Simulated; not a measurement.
# MnF3: which magnetic order is lowest, part 2 of 2

Does MnF3 prefer parallel or opposed moments?

Plane-wave spin-polarised DFT; first run at LDA with U = 3.2 eV on Mn d; each input names its own settings.

So far, largest site moment (μB): step 2 (start 1: ferro ++) 3.31; step 3 (start 2: antiferro q=(1/2,1/2,1/2) +−+−) 3.30; step 4 (run 3 (antiferro +−)) 3.24.

## (5) Run 4 (antiferro q=(1/2,0,0) +−+−)

Level of this step: LDA with U = 3.2 eV on Mn d; plane-wave spin-polarised DFT, collinear, default PAW files, self-consistent single point.

The shells start from the occupation matrices of the lowest run so far, in the hope that the orders share one orbital state.

This order needs a doubled cell of 16 atoms.

File input.yaml:

```yaml
crystal:
  lattice:
    - [10.806724, 0.0, 0.0]
    - [0.0, 5.595392, 0.0]
    - [0.0, 0.0, 3.871361]
  atoms:
    - { symbol: Mn, position: [0.25, 0.0, 0.5], spin: 4.5 }
    - { symbol: Mn, position: [0.75, 0.0, 0.5], spin: -4.5 }
    - { symbol: Mn, position: [0.0, 0.5, 0.5], spin: 4.5 }
    - { symbol: Mn, position: [0.5, 0.5, 0.5], spin: -4.5 }
    - { symbol: F, position: [0.25, 0.0, 0.0] }
    - { symbol: F, position: [0.75, 0.0, 0.0] }
    - { symbol: F, position: [0.1403885, 0.310064, 0.5] }
    - { symbol: F, position: [0.6403885, 0.310064, 0.5] }
    - { symbol: F, position: [0.1096115, 0.810064, 0.5] }
    - { symbol: F, position: [0.6096115, 0.810064, 0.5] }
    - { symbol: F, position: [0.0, 0.5, 0.0] }
    - { symbol: F, position: [0.5, 0.5, 0.0] }
    - { symbol: F, position: [0.3903885, 0.189936, 0.5] }
    - { symbol: F, position: [0.8903885, 0.189936, 0.5] }
    - { symbol: F, position: [0.3596115, 0.689936, 0.5] }
    - { symbol: F, position: [0.8596115, 0.689936, 0.5] }
magnetization:
  spin_polarized: true
kpoints:
  mp_grid: { grid: [3, 6, 8] }
hamiltonian:
  xc: lda
  hubbard:
    occupation_matrices:
      a0_more:
        matrix:
          - [0.6992, 0.0, 0.0, 0.0706, 0.2134]
          - [0.0, 0.9956, -0.0008, 0.0, 0.0]
          - [0.0, -0.0008, 0.9961, 0.0, 0.0]
          - [0.0706, 0.0, 0.0, 0.9639, -0.0873]
          - [0.2134, 0.0, 0.0, -0.0873, 0.752]
      a0_less:
        matrix:
          - [0.1723, 0.0, 0.0, -0.012, -0.0412]
          - [0.0, 0.0852, 0.0187, 0.0, 0.0]
          - [0.0, 0.0187, 0.0722, 0.0, 0.0]
          - [-0.012, 0.0, 0.0, 0.0859, 0.023]
          - [-0.0412, 0.0, 0.0, 0.023, 0.1626]
      a1_more:
        matrix:
          - [0.6992, 0.0, 0.0, 0.0706, -0.2134]
          - [0.0, 0.9956, 0.0008, 0.0, 0.0]
          - [0.0, 0.0008, 0.9961, 0.0, 0.0]
          - [0.0706, 0.0, 0.0, 0.9639, 0.0873]
          - [-0.2134, 0.0, 0.0, 0.0873, 0.752]
      a1_less:
        matrix:
          - [0.1723, 0.0, 0.0, -0.012, 0.0412]
          - [0.0, 0.0852, -0.0187, 0.0, 0.0]
          - [0.0, -0.0187, 0.0722, 0.0, 0.0]
          - [-0.012, 0.0, 0.0, 0.0859, -0.023]
          - [0.0412, 0.0, 0.0, -0.023, 0.1626]
    sites:
      - { site: 0, l: d, u_eff: 3.2, starting_ns: [{ spin: up, occupation_matrix: a0_more }, { spin: down, occupation_matrix: a0_less }] }
      - { site: 1, l: d, u_eff: 3.2, starting_ns: [{ spin: up, occupation_matrix: a0_less }, { spin: down, occupation_matrix: a0_more }] }
      - { site: 2, l: d, u_eff: 3.2, starting_ns: [{ spin: up, occupation_matrix: a1_more }, { spin: down, occupation_matrix: a1_less }] }
      - { site: 3, l: d, u_eff: 3.2, starting_ns: [{ spin: up, occupation_matrix: a1_less }, { spin: down, occupation_matrix: a1_more }] }
    projectors: ortho-atomic
scf:
  occupations: { method: fermi_dirac, width: 0.1 }
  lower_state_search: "off"
checkpoint:
  write: ground.run
  compress: false
  write_wavefunctions: false
  write_every: 100000
```

Run with:

```
$ dft run input.yaml --threads 4 --pin off --max-ram 8192MiB --backend cpu --events-out ev --progress --plain --runs-dir out
```

Numbers of over 12 decimals in the logs are rounded to 6 here.

The program printed:

```text
[...]
Crystal: 16 atoms, lattice volume = 234.093 Å³
Basis set: ecut = 420 eV, 4599 PW (Γ)
Bands: 98, of which v1, the nominal top of the filled ones, is band 72 counted from 1 (71 counted from 0)
Symmetry: 4 space group operations
[...]
k-points: 40 of 144 (time reversal used)
[...]
Starting moments: Σ|m| = 18 μB on 4 of 16 sites
[...]
Free energy (F): -24886.866318 eV
[...]
Internal energy: -24886.839956 eV  (E = F + TS)
E sigma→0 (E₀):  -24886.853137 eV
Entropy (-TS):   -0.026363 eV (-1.648 meV/atom)
Fermi energy:    1.679641 eV
[...]
--- Specified on-site occupations, and those of the state reported ---
  electrons in the specified blocks: 19.9400 specified, 19.9319 found
[...]
Occupation matrices written to <dir>
[key lines of the parts left out:]
SCF converged after 15 iterations
Magnetization: -0.0000 μB (72.0000 up, 72.0000 down)
```

Elapsed: 94 s, on 4 threads of Arm Neoverse V1, shared host; peak memory 1.9 GiB.

The run ends antiferromagnetic, with moments up to 3.27 μB, 10.2 meV an atom above the first run in free energy.

## (6) Run 5 (antiferro q=(0,0,1/2) +−+−)

The shells start from the occupation matrices of the lowest run so far, in the hope that the orders share one orbital state.

The cell is doubled to 16 atoms to hold this order.

This run holds the same structure in another cell (a 10.807 → 5.403 Å, c 3.871 → 7.743 Å).

input.yaml, the sections that differ from step 5:

```yaml
crystal:
  lattice:
    - [5.403362, 0.0, 0.0]
    - [0.0, 5.595392, 0.0]
    - [0.0, 0.0, 7.742722]
  atoms:
    - { symbol: Mn, position: [0.5, 0.0, 0.25], spin: 4.5 }
    - { symbol: Mn, position: [0.5, 0.0, 0.75], spin: -4.5 }
    - { symbol: Mn, position: [0.0, 0.5, 0.25], spin: 4.5 }
    - { symbol: Mn, position: [0.0, 0.5, 0.75], spin: -4.5 }
    - { symbol: F, position: [0.5, 0.0, 0.0] }
    - { symbol: F, position: [0.5, 0.0, 0.5] }
    - { symbol: F, position: [0.280777, 0.310064, 0.25] }
    - { symbol: F, position: [0.280777, 0.310064, 0.75] }
    - { symbol: F, position: [0.219223, 0.810064, 0.25] }
    - { symbol: F, position: [0.219223, 0.810064, 0.75] }
    - { symbol: F, position: [0.0, 0.5, 0.0] }
    - { symbol: F, position: [0.0, 0.5, 0.5] }
    - { symbol: F, position: [0.780777, 0.189936, 0.25] }
    - { symbol: F, position: [0.780777, 0.189936, 0.75] }
    - { symbol: F, position: [0.719223, 0.689936, 0.25] }
    - { symbol: F, position: [0.719223, 0.689936, 0.75] }
kpoints:
  mp_grid: { grid: [6, 6, 4] }
# magnetization, hamiltonian, scf, checkpoint: as in step 5
```

The program printed:

```text
[...]
Crystal: 16 atoms, lattice volume = 234.093 Å³
Basis set: ecut = 420 eV, 4561 PW (Γ)
Bands: 98, of which v1, the nominal top of the filled ones, is band 72 counted from 1 (71 counted from 0)
Symmetry: 8 space group operations
[...]
k-points: 48 of 144
[...]
Starting moments: Σ|m| = 18 μB on 4 of 16 sites
[...]
Free energy (F): -24886.954775 eV
[...]
Internal energy: -24886.952762 eV  (E = F + TS)
E sigma→0 (E₀):  -24886.953769 eV
Entropy (-TS):   -0.002013 eV (-0.126 meV/atom)
Fermi energy:    1.815273 eV
[...]
--- Specified on-site occupations, and those of the state reported ---
  electrons in the specified blocks: 19.9400 specified, 19.9366 found
[...]
Occupation matrices written to <dir>
[key lines of the parts left out:]
SCF converged after 13 iterations
Magnetization: 0.0000 μB (72.0000 up, 72.0000 down)
```

Elapsed: 33 s, on 4 threads; peak memory 2.1 GiB; 2.1 min of CPU time.

The run ends antiferromagnetic, with moments up to 3.28 μB, 4.63 meV an atom above the first run in free energy.

## (7) Ranking

Lowest of the starts tried; no proof of the ground state. Ranking, by row:

```tsv
typed order	final state	order kept	energy over the lowest (meV an atom)	energy (meV a magnetic atom)	largest moment (μB)	net moment (μB a cell)	atoms
ferro ++	ferromagnetic	yes	0	0	3.305	8	8
antiferro q=(0,0,1/2) +-+-	antiferromagnetic	yes	4.628	18.51	3.279	0	16
antiferro q=(1/2,0,0) +-+-	antiferromagnetic	yes	10.16	40.63	3.274	0	16
antiferro q=(1/2,1/2,1/2) +-+-	antiferromagnetic	yes	16.79	67.16	3.296	0	16
antiferro +-	antiferromagnetic	yes	21.26	85.03	3.244	0	8
```

## (8) Against a Heisenberg model

Couplings from a run on the lowest state (constrained moments), the nearest shells, then any above a tenth of the largest J:

```tsv
pair	distance (Å)	mean J (meV)	range within the shell (meV)
Mn–Mn	3.87	6.06	0
Mn–Mn	3.89	10.2	0
Mn–Mn	5.40	-0.0536	0
Mn–Mn	5.49	-0.00698	0
Mn–Mn	5.60	-0.0685	0
Mn–Mn	6.65	0.00119	0
Mn–Mn	6.80	0.003	0
Mn–Mn	7.74	0.316	0
```

With E = −Σ J e·e over ordered pairs, summed pair by pair out to 11.73 Å, the orders cost (meV a magnetic atom):

```tsv
typed order	self-consistent	from the couplings
ferro ++	0.0	0.0
antiferro q=(0,0,1/2) +-+-	18.5	24.4
antiferro q=(1/2,0,0) +-+-	40.6	40.1
antiferro q=(1/2,1/2,1/2) +-+-	67.2	64.4
antiferro +-	85.0	80.9
```

## (9) What came out

| Item | Value |
| --- | --- |
| lowest state found | ferromagnetic (typed ferro ++) |
| largest site moment in that state | 3.31 μB |
| net moment a cell in that state | 8 μB |
| next state | antiferromagnetic, 18.5 meV a magnetic atom higher |

In words: Of the runs that finished, the ferromagnetic state from the start «ferro ++» lies lowest, with moments up to 3.31 μB, 19 meV a magnetic atom below the next, an antiferromagnetic state. The moments on Mn change by no more than 4 % between the orders, so they keep their size. The couplings rank the orders as the self-consistent runs do; the largest miss is 5.87 meV, on an order at 18.5 meV. These are free energies at a smearing of 0.1 eV; extrapolated to zero width the step to the next state is 13.5 meV a magnetic atom.

To bear in mind: The k meshes of the cells are not all equivalent, which blurs small differences. Only free energies at a smearing of 0.1 eV are compared; with states at the Fermi level the differences shift at zero width. Only 5 distinct end states were reached, which is no proof of the ground state: further patterns and wavevectors are not in the ranking. The cell is a computed entry of a database, at its computed volume; whether it is the phase that this substance takes at low temperature was not checked, so the results belong to this structure alone. This state has no gap, for one spin at least. Whether the real crystal is a metal was not checked: correlation or a distortion that this level or cell lacks can open a gap in such compounds, and a U can create order in a metal.

[Logs and program files are shortened in this print: banners, set-up blocks, solver, clock and traceback lines can be left out without a mark of their own.]

[Logs are printed without paths, hosts, clocks, repeated set-up lines and the standing remarks that a program may print on its own settings, such as how far it seeks lower states.]

[Hosts, paths, dates, database ids (printed as entryN), source tags and the programs' standing remarks are cut or masked in the printed files.]

[Where a cell is said to come from a database of computed structures, the database is the Materials Project.]
